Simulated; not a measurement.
Related calculations, starting from BaTiO3 (Pm-3m).

It takes space group Pm-3m (No. 221, cubic). Conventional cell: a = 4.006 Å, b = 4.006 Å, c = 4.006 Å, α = 90.00°, β = 90.00°, γ = 90.00°. Nearest to Ba lie 12 O at 2.83 Å. Nearest to Ti lie 6 O at 2.00 Å. O has 2 Ti at 2.00 Å and 4 Ba at 2.83 Å nearest. Farther neighbours and most contacts between anions are not listed.

```
Ba Ti O
1.0
     4.00600    0.00000    0.00000
     0.00000    4.00600    0.00000
     0.00000    0.00000    4.00600
Ba Ti O
1 1 3
Direct
  0.50000 0.50000 0.50000
  0.00000 0.00000 0.00000
  0.50000 0.00000 0.00000
  0.00000 0.50000 0.00000
  0.00000 0.00000 0.50000
```

The cell and positions come from the Crystallography Open Database and are kept as given unless a step says otherwise. Spin-orbit coupling is left out unless a run names it.

G0W0 on PBE, 6×6×6 mesh, hard PAW files, bands and screening cutoff raised together. Program: an electronic-structure code.

| run | 1000 / bands | G0W0 gap (eV) |
| --- | --- | --- |
| 1101 bands, 380 eV | 0.9083 | 3.272 |
| 402 bands, 190 eV | 2.488 | 3.214 |
| 188 bands, 110 eV | 5.319 | 3.182 |

Question: Fit the values against 1000 / bands by a straight line and predict the withheld run, 667 bands, 270 eV (1000 / bands = 1.499). How good is the prediction?

Least squares: the means are x = 2.905 and y = 3.223 eV; Σ(x − x̄)(y − ȳ) = -0.1929 and Σ(x − x̄)² = 9.989, so the slope is -0.01931.

G0W0: 3.279 −0.01931 x eV, with an r.m.s. residual of 0.012 eV. It predicts 3.250 eV; the run gave 3.246 eV, a miss of −0.004 eV, 4 % of the range of the series. The miss is well under the scatter of the fit, which is partly luck.

With all rows in place the slope between neighbours lies between -0.04351 and -0.01118, so the series is no line and its intercept is not to be trusted; the two rows nearest to it give 3.312 eV.

Limits: not at the basis limit; no spin-orbit coupling.

Measured cost of this study's runs, whether or not they are used above (G0W0, PBE, BaTiO3, 5 atoms, k-mesh 6×6×6, cutoff 930 eV, contour deformation), all on 1 × NVIDIA H100 80GB HBM3 (shared by up to 3 runs) with 4 threads of AMD EPYC 7R13 (Zen 3), shared host:

| empty bands | screening cutoff | wall time |
| --- | --- | --- |
| 168 | 110 eV | 32 s |
| 382 | 190 eV | 64 s |
| 647 | 270 eV | 88 s |
| 1081 | 380 eV | 10 min |

[Paths, hosts, dates, memory and timing lines, banners, echoed tables and standing remarks are left out of the program output.]

[Logs are printed without paths, hosts, clocks, repeated set-up lines and the standing remarks that a program may print on its own settings, such as how far it seeks lower states.]

[Runs of the session that timed out or met a known fault of the program may be left out.]

[Cells called generated may have been cut or substituted from an entry of the Crystallography Open Database or the Materials Project.]

[Hosts, paths, dates, database ids (printed as entryN), source tags and the programs' standing remarks are cut or masked in the printed files.]
